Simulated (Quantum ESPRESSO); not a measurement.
# BP (F-43m): phonons against volume, part 2 of 9

Aim: how the vibrations of BP shift with volume, and the expansion that follows.

Experimental results on record:
- volume expansion coefficient 9.6 1e-6/K near room temperature (given in “Thermal expansion coefficients of high thermal conducting BAs and BP materials (three times its linear coefficient)”, 2019, arxiv:1906.04101)

Quantum ESPRESSO 7.5; DFT LDA, scalar-relativistic, plane waves, GBRV ultrasoft pseudopotentials.

So far. Step 2 (Probe on a coarse mesh): The start is under -4.8 GPa at this level and looks like an insulator or semiconductor on this mesh.

## 3. Relaxation

The vibrations must be taken about the equilibrium of this functional, not about the starting cell, so the structure is relaxed.

relax.in

```
 &control
    calculation='vc-relax',
    prefix='x',
    outdir='./tmp',
    pseudo_dir='./pseudo',
    tprnfor=.true.,
    tstress=.true.,
    forc_conv_thr=2.0d-05,
    etot_conv_thr=1.0d-07,
    nstep=40,
 /
 &system
    ibrav=0,
    nat=2,
    ntyp=2,
    ecutwfc=40.0,
    ecutrho=240.0,
    occupations='fixed',
    nbnd=6,
 /
 &electrons
    conv_thr=1.0d-11,
    mixing_beta=0.7,
    electron_maxstep=100,
 /
 &ions
 /
 &cell
    press_conv_thr=0.1,
 /
ATOMIC_SPECIES
 B      10.8100  B.upf
 P      30.9738  P.upf
CELL_PARAMETERS angstrom
     0.000000000    2.269000000    2.269000000
     2.269000000    0.000000000    2.269000000
     2.269000000    2.269000000    0.000000000
ATOMIC_POSITIONS crystal
 B      0.000000000   0.000000000   0.000000000
 P      0.250000000   0.250000000   0.250000000
K_POINTS automatic
 10 10 10 0 0 0
```

The run is started by

```
$ OMP_NUM_THREADS=1 mpirun -n 8 pw.x -nk 8 -in relax.in > relax.out
```

What it wrote:

```text
[banner, memory and clock lines left out]
Program PWSCF v.7.5

     Message from routine setup:
     using ibrav=0 with symmetry is DISCOURAGED, use correct ibrav instead

     G-vector sticks info

     bravais-lattice index     =            0
     lattice parameter (alat)  =       6.0638  a.u.
     unit-cell volume          =     157.6631 (a.u.)^3
     number of atoms/cell      =            2
     number of atomic types    =            2
     number of electrons       =         8.00
     number of Kohn-Sham states=            6
     kinetic-energy cutoff     =      40.0000  Ry
     charge density cutoff     =     240.0000  Ry
     scf convergence threshold =      1.0E-11
     mixing beta               =       0.7000
     number of iterations used =            8  plain     mixing
     energy convergence thresh.=      1.0E-07
     force convergence thresh. =      2.0E-05
     press convergence thresh. =      1.0E-01
     Exchange-correlation=  SLA  PZ   NOGX NOGC
                           (   1   1   0   0   0   0   0)
     nstep                     =           40

     celldm(1)=   6.063849  celldm(2)=   0.000000  celldm(3)=   0.000000
     celldm(4)=   0.000000  celldm(5)=   0.000000  celldm(6)=   0.000000

     crystal axes: (cart. coord. in units of alat)
               a(1) = (   0.000000   0.707107   0.707107 )
               a(2) = (   0.707107   0.000000   0.707107 )
               a(3) = (   0.707107   0.707107   0.000000 )

     reciprocal axes: (cart. coord. in units 2 pi/alat)
               b(1) = ( -0.707107  0.707107  0.707107 )
               b(2) = (  0.707107 -0.707107  0.707107 )
               b(3) = (  0.707107  0.707107 -0.707107 )

     PseudoPot. # 1 for B  read from file:
     ./pseudo/B.upf
     Pseudo is Ultrasoft + core correction, Zval =  3.0
     Using radial grid of  781 points,  4 beta functions with:
                l(1) =   0
                l(2) =   0
                l(3) =   1
                l(4) =   1
     Q(r) pseudized with  8 coefficients,  rinner =    1.100   1.100   1.100

     PseudoPot. # 2 for P  read from file:
     ./pseudo/P.upf
     Pseudo is Ultrasoft + core correction, Zval =  5.0
     Using radial grid of  903 points,  6 beta functions with:
                l(1) =   0
                l(2) =   0
                l(3) =   1
                l(4) =   1
                l(5) =   2
                l(6) =   2
     Q(r) pseudized with  8 coefficients,  rinner =    1.300   1.300   1.300
                                                       1.300   1.300

     atomic species   valence    mass     pseudopotential
     B                 3.00    10.81000     B ( 1.00)
     P                 5.00    30.97380     P ( 1.00)

     24 Sym. Ops. (no inversion) found

   Cartesian axes

     site n.     atom                  positions (alat units)
         1        B      tau(   1) = (   0.0000000   0.0000000   0.0000000  )
         2        P      tau(   2) = (   0.3535534   0.3535534   0.3535534  )

     number of k points=    47
                       cart. coord. in units 2pi/alat
        k(    1) = (   0.0000000   0.0000000   0.0000000), wk =   0.0020000
        k(    2) = (   0.0707107   0.0707107  -0.0707107), wk =   0.0160000
        k(    3) = (   0.1414214   0.1414214  -0.1414214), wk =   0.0160000
        k(    4) = (   0.2121320   0.2121320  -0.2121320), wk =   0.0160000
        k(    5) = (   0.2828427   0.2828427  -0.2828427), wk =   0.0160000
        k(    6) = (  -0.3535534  -0.3535534   0.3535534), wk =   0.0080000
        k(    7) = (   0.1414214  -0.0000000   0.0000000), wk =   0.0120000
        k(    8) = (   0.2121320   0.0707107  -0.0707107), wk =   0.0480000
        k(    9) = (   0.2828427   0.1414214  -0.1414214), wk =   0.0480000
        k(   10) = (   0.3535534   0.2121320  -0.2121320), wk =   0.0480000
        k(   11) = (  -0.2828427  -0.4242641   0.4242641), wk =   0.0480000
        k(   12) = (  -0.2121320  -0.3535534   0.3535534), wk =   0.0480000
        k(   13) = (  -0.1414214  -0.2828427   0.2828427), wk =   0.0480000
        k(   14) = (  -0.0707107  -0.2121320   0.2121320), wk =   0.0480000
        k(   15) = (   0.0000000  -0.1414214   0.1414214), wk =   0.0240000
        k(   16) = (   0.2828427  -0.0000000   0.0000000), wk =   0.0120000
[...]
Dense  grid:     9841 G-vectors     FFT dimensions: (  30,  30,  30)

     Smooth grid:     5329 G-vectors     FFT dimensions: (  25,  25,  25)

     Initial potential from superposition of free atoms

     starting charge       7.9996, renormalised to       8.0000
     Starting wfcs are    8 randomized atomic wfcs

     per-process dynamical memory:    17.5 Mb

     Self-consistent Calculation

     iteration #  1     ecut=    40.00 Ry     beta= 0.70
     Davidson diagonalization with overlap
     ethr =  1.00E-02,  avg # of iterations =  3.1

     total energy              =     -21.96988349 Ry
     estimated scf accuracy    <       0.16159585 Ry

     iteration #  2     ecut=    40.00 Ry     beta= 0.70
     Davidson diagonalization with overlap
     ethr =  2.02E-03,  avg # of iterations =  2.0

     total energy              =     -22.00445994 Ry
     estimated scf accuracy    <       0.02812577 Ry

     iteration #  3     ecut=    40.00 Ry     beta= 0.70
     Davidson diagonalization with overlap
     ethr =  3.52E-04,  avg # of iterations =  2.0

     total energy              =     -22.00928067 Ry
     estimated scf accuracy    <       0.00036211 Ry

     iteration #  4     ecut=    40.00 Ry     beta= 0.70
     Davidson diagonalization with overlap
     ethr =  4.53E-06,  avg # of iterations =  5.9

     total energy              =     -22.00954886 Ry
     estimated scf accuracy    <       0.00015669 Ry

     iteration #  5     ecut=    40.00 Ry     beta= 0.70
     Davidson diagonalization with overlap
     ethr =  1.96E-06,  avg # of iterations =  2.4

     total energy              =     -22.00959793 Ry
     estimated scf accuracy    <       0.00000759 Ry

     iteration #  6     ecut=    40.00 Ry     beta= 0.70
     Davidson diagonalization with overlap
     ethr =  9.49E-08,  avg # of iterations =  5.5

     total energy              =     -22.00961503 Ry
     estimated scf accuracy    <       0.00000010 Ry

     iteration #  7     ecut=    40.00 Ry     beta= 0.70
     Davidson diagonalization with overlap
     ethr =  1.25E-09,  avg # of iterations =  6.3

     total energy              =     -22.00961532 Ry
     estimated scf accuracy    <       0.00000016 Ry

     iteration #  8     ecut=    40.00 Ry     beta= 0.70
     Davidson diagonalization with overlap
[...]
Using radial grid of  903 points,  6 beta functions with:
                l(1) =   0
                l(2) =   0
                l(3) =   1
                l(4) =   1
                l(5) =   2
                l(6) =   2
     Q(r) pseudized with  8 coefficients,  rinner =    1.300   1.300   1.300
                                                       1.300   1.300

     atomic species   valence    mass     pseudopotential
     B                 3.00    10.81000     B ( 1.00)
     P                 5.00    30.97380     P ( 1.00)

     24 Sym. Ops. (no inversion) found

   Cartesian axes

     site n.     atom                  positions (alat units)
         1        B      tau(   1) = (   0.0000000   0.0000000  -0.0000000  )
         2        P      tau(   2) = (   0.3500677   0.3500677   0.3500677  )

     number of k points=    47
                       cart. coord. in units 2pi/alat
[...]
k(   40) = (   0.0000000  -0.2856591   0.4284886), wk =   0.0480000
        k(   41) = (  -0.1428295  -0.5713181   0.7141477), wk =   0.0480000
        k(   42) = (  -0.0714148  -0.4999034   0.6427329), wk =   0.0960000
        k(   43) = (   0.0000000  -0.4284886   0.5713181), wk =   0.0480000
        k(   44) = (  -0.7141477   0.1428295  -0.0000000), wk =   0.0240000
        k(   45) = (  -0.1428295  -0.4284886   0.7141477), wk =   0.0480000
        k(   46) = (  -0.0714148  -0.3570738   0.6427329), wk =   0.0480000
        k(   47) = (  -0.7141477   0.2856591   0.0000000), wk =   0.0240000

     Dense  grid:     9577 G-vectors     FFT dimensions: (  30,  30,  30)

     Smooth grid:     5209 G-vectors     FFT dimensions: (  25,  25,  25)

     Initial potential from superposition of free atoms

     starting charge       7.9996, renormalised to       8.0000
     Starting wfcs are    8 randomized atomic wfcs

     per-process dynamical memory:    22.3 Mb

     Self-consistent Calculation

[...]
c_bands:  1 eigenvalues not converged
[...]
total energy              =     -22.01038614 Ry
[...]
iteration #  5     ecut=    40.00 Ry     beta= 0.70
     Davidson diagonalization with overlap
     ethr =  6.00E-07,  avg # of iterations =  2.1

     total energy              =     -22.01039677 Ry
     estimated scf accuracy    <       0.00000046 Ry

     iteration #  6     ecut=    40.00 Ry     beta= 0.70
     Davidson diagonalization with overlap
     ethr =  5.77E-09,  avg # of iterations =  5.8

     total energy              =     -22.01039769 Ry
     estimated scf accuracy    <       0.00000005 Ry

     iteration #  7     ecut=    40.00 Ry     beta= 0.70
     Davidson diagonalization with overlap
     ethr =  6.02E-10,  avg # of iterations =  2.9

     total energy              =     -22.01039770 Ry
     estimated scf accuracy    <          5.5E-09 Ry

     iteration #  8     ecut=    40.00 Ry     beta= 0.70
     Davidson diagonalization with overlap
     ethr =  6.94E-11,  avg # of iterations =  3.4

     total energy              =     -22.01039770 Ry
     estimated scf accuracy    <          1.7E-11 Ry

     iteration #  9     ecut=    40.00 Ry     beta= 0.70
     Davidson diagonalization with overlap
     ethr =  2.08E-13,  avg # of iterations =  7.8

     total energy              =     -22.01039770 Ry
     estimated scf accuracy    <          1.8E-11 Ry

     iteration # 10     ecut=    40.00 Ry     beta= 0.70
     Davidson diagonalization with overlap
     ethr =  2.08E-13,  avg # of iterations =  1.0

     total energy              =     -22.01039770 Ry
     estimated scf accuracy    <          3.4E-11 Ry

     iteration # 11     ecut=    40.00 Ry     beta= 0.70
     Davidson diagonalization with overlap
     ethr =  2.08E-13,  avg # of iterations =  2.0

     total energy              =     -22.01039770 Ry
     estimated scf accuracy    <          6.1E-13 Ry

     iteration # 12     ecut=    40.00 Ry     beta= 0.70
     Davidson diagonalization with overlap
     ethr =  1.00E-13,  avg # of iterations =  1.1

     End of self-consistent calculation

          k = 0.0000 0.0000 0.0000 (   645 PWs)   bands (ev):

[...]
k = 0.1428-0.0000 0.0000 (   657 PWs)   bands (ev):

[...]
k = 0.2142 0.0714-0.0714 (   651 PWs)   bands (ev):

[...]
k = 0.2857 0.1428-0.1428 (   649 PWs)   bands (ev):

[...]
k = 0.3571 0.2142-0.2142 (   645 PWs)   bands (ev):

[...]
k = 0.0000-0.1428 0.1428 (   654 PWs)   bands (ev):

[...]
k = 0.2857-0.0000 0.0000 (   653 PWs)   bands (ev):

[...]
k = 0.3571 0.0714-0.0714 (   650 PWs)   bands (ev):

[...]
k = 0.4285 0.1428-0.1428 (   655 PWs)   bands (ev):

[...]
k = 0.0000-0.2857 0.2857 (   642 PWs)   bands (ev):

[...]
k = 0.4285-0.0000 0.0000 (   644 PWs)   bands (ev):

[...]
k = 0.4999 0.0714-0.0714 (   652 PWs)   bands (ev):

[...]
k = 0.5713-0.0000 0.0000 (   660 PWs)   bands (ev):

[...]
k =-0.7141 0.0000 0.0000 (   652 PWs)   bands (ev):

[...]
k = 0.2857 0.1428 0.0000 (   648 PWs)   bands (ev):

[...]
k = 0.3571 0.2142-0.0714 (   644 PWs)   bands (ev):

[...]
k =-0.2142-0.3571 0.4999 (   658 PWs)   bands (ev):

[...]
k = 0.4285 0.1428-0.0000 (   652 PWs)   bands (ev):

[...]
k =-0.2142-0.4999 0.6427 (   661 PWs)   bands (ev):

[...]
k =-0.1428-0.4285 0.5713 (   664 PWs)   bands (ev):

[...]
k =-0.0714-0.3571 0.4999 (   658 PWs)   bands (ev):

[...]
k = 0.0000-0.2857 0.4285 (   651 PWs)   bands (ev):

[...]
k =-0.1428-0.5713 0.7141 (   660 PWs)   bands (ev):

[...]
k =-0.0714-0.4999 0.6427 (   658 PWs)   bands (ev):

[...]
k = 0.0000-0.4285 0.5713 (   662 PWs)   bands (ev):

    -1.3665   1.4245   2.9523   5.4300  12.7021  16.6118

          k =-0.7141 0.1428-0.0000 (   662 PWs)   bands (ev):

    -1.1664   0.9390   4.6001   4.6299  11.7370  12.1316

          k =-0.1428-0.4285 0.7141 (   656 PWs)   bands (ev):

    -1.8708   1.9041   3.6019   4.9832  13.9582  15.0601

          k =-0.0714-0.3571 0.6427 (   656 PWs)   bands (ev):

    -1.2753   1.3960   3.3482   4.5952  14.2276  15.6659

          k =-0.7141 0.2857 0.0000 (   662 PWs)   bands (ev):

    -0.9902   1.2839   3.7130   3.8718  13.9610  14.8039

     highest occupied, lowest unoccupied level (ev):     9.4194   10.5700

!    total energy              =     -22.01039770 Ry
     estimated scf accuracy    <          4.2E-15 Ry

     The total energy is the sum of the following terms:
     one-electron contribution =       6.97390762 Ry
     hartree contribution      =       1.23247976 Ry
     xc contribution           =      -9.02460883 Ry
     ewald contribution        =     -21.19217625 Ry

     convergence has been achieved in  12 iterations

     Forces acting on atoms (cartesian axes, Ry/au):

     atom    1 type  1   force =    -0.00000000   -0.00000000   -0.00000000
     atom    2 type  2   force =     0.00000000    0.00000000    0.00000000

     Total force =     0.000000     Total SCF correction =     0.000000

     Computing stress (Cartesian axis) and pressure

          total   stress  (Ry/bohr**3)                   (kbar)     P=       -0.10
  -0.00000069   0.00000000  -0.00000000           -0.10        0.00       -0.00
   0.00000000  -0.00000069   0.00000000            0.00       -0.10        0.00
   0.00000000  -0.00000000  -0.00000069            0.00       -0.00       -0.10

     XML data file, charge density, pseudopotentials, collected wavefunctions
```

The job ended after 3.3 s (8 MPI ranks of Intel Xeon 6975P-C (Granite Rapids), shared host; 24 s of CPU time).

The steps of the relaxation:

```
step  energy less that of the first step (eV)  largest force (eV/Å)  volume (Å³)
   1                                   0.0000                0.0000        23.36
   2                                  -0.0105                0.0000        22.78
   3                                  -0.0108                0.0000        22.67
   4                                  -0.0108                0.0000        22.68
   5                                  -0.0106                0.0000        22.68
```

```
conventional cell, symmetrised  before  after  change
                         a (Å)   4.538  4.493  -1.0 %
                         b (Å)   4.538  4.493  -1.0 %
                         c (Å)   4.538  4.493  -1.0 %
              volume (Å³/atom)   11.68  11.34  -2.9 %
```

The relaxed structure:

```
CELL_PARAMETERS angstrom
0.00000 2.24663 2.24663
2.24663 0.00000 2.24663
2.24663 2.24663 0.00000
ATOMIC_POSITIONS crystal
B 0.00000 0.00000 0.00000
P 0.25000 0.25000 0.25000
```

This step gave:

* volume per atom: 11.34 Å³
* pressure: -0.01 GPa
* gap on the k-mesh: 1.151 eV

After the last step pw.x solved the final cell once more on a basis chosen for it, which moves the energy without moving the atoms.

(Continued in part 3 of 9.)

[Logs are printed without paths, hosts, clocks, repeated set-up lines and the standing remarks that a program may print on its own settings, such as how far it seeks lower states.]

[Hosts, paths, dates, database ids (printed as entryN), source tags and the programs' standing remarks are cut or masked in the printed files.]

[A step with changed settings may run another functional than the one named; its input shows which.]

[Of the runs on displaced cells, only some may be shown.]
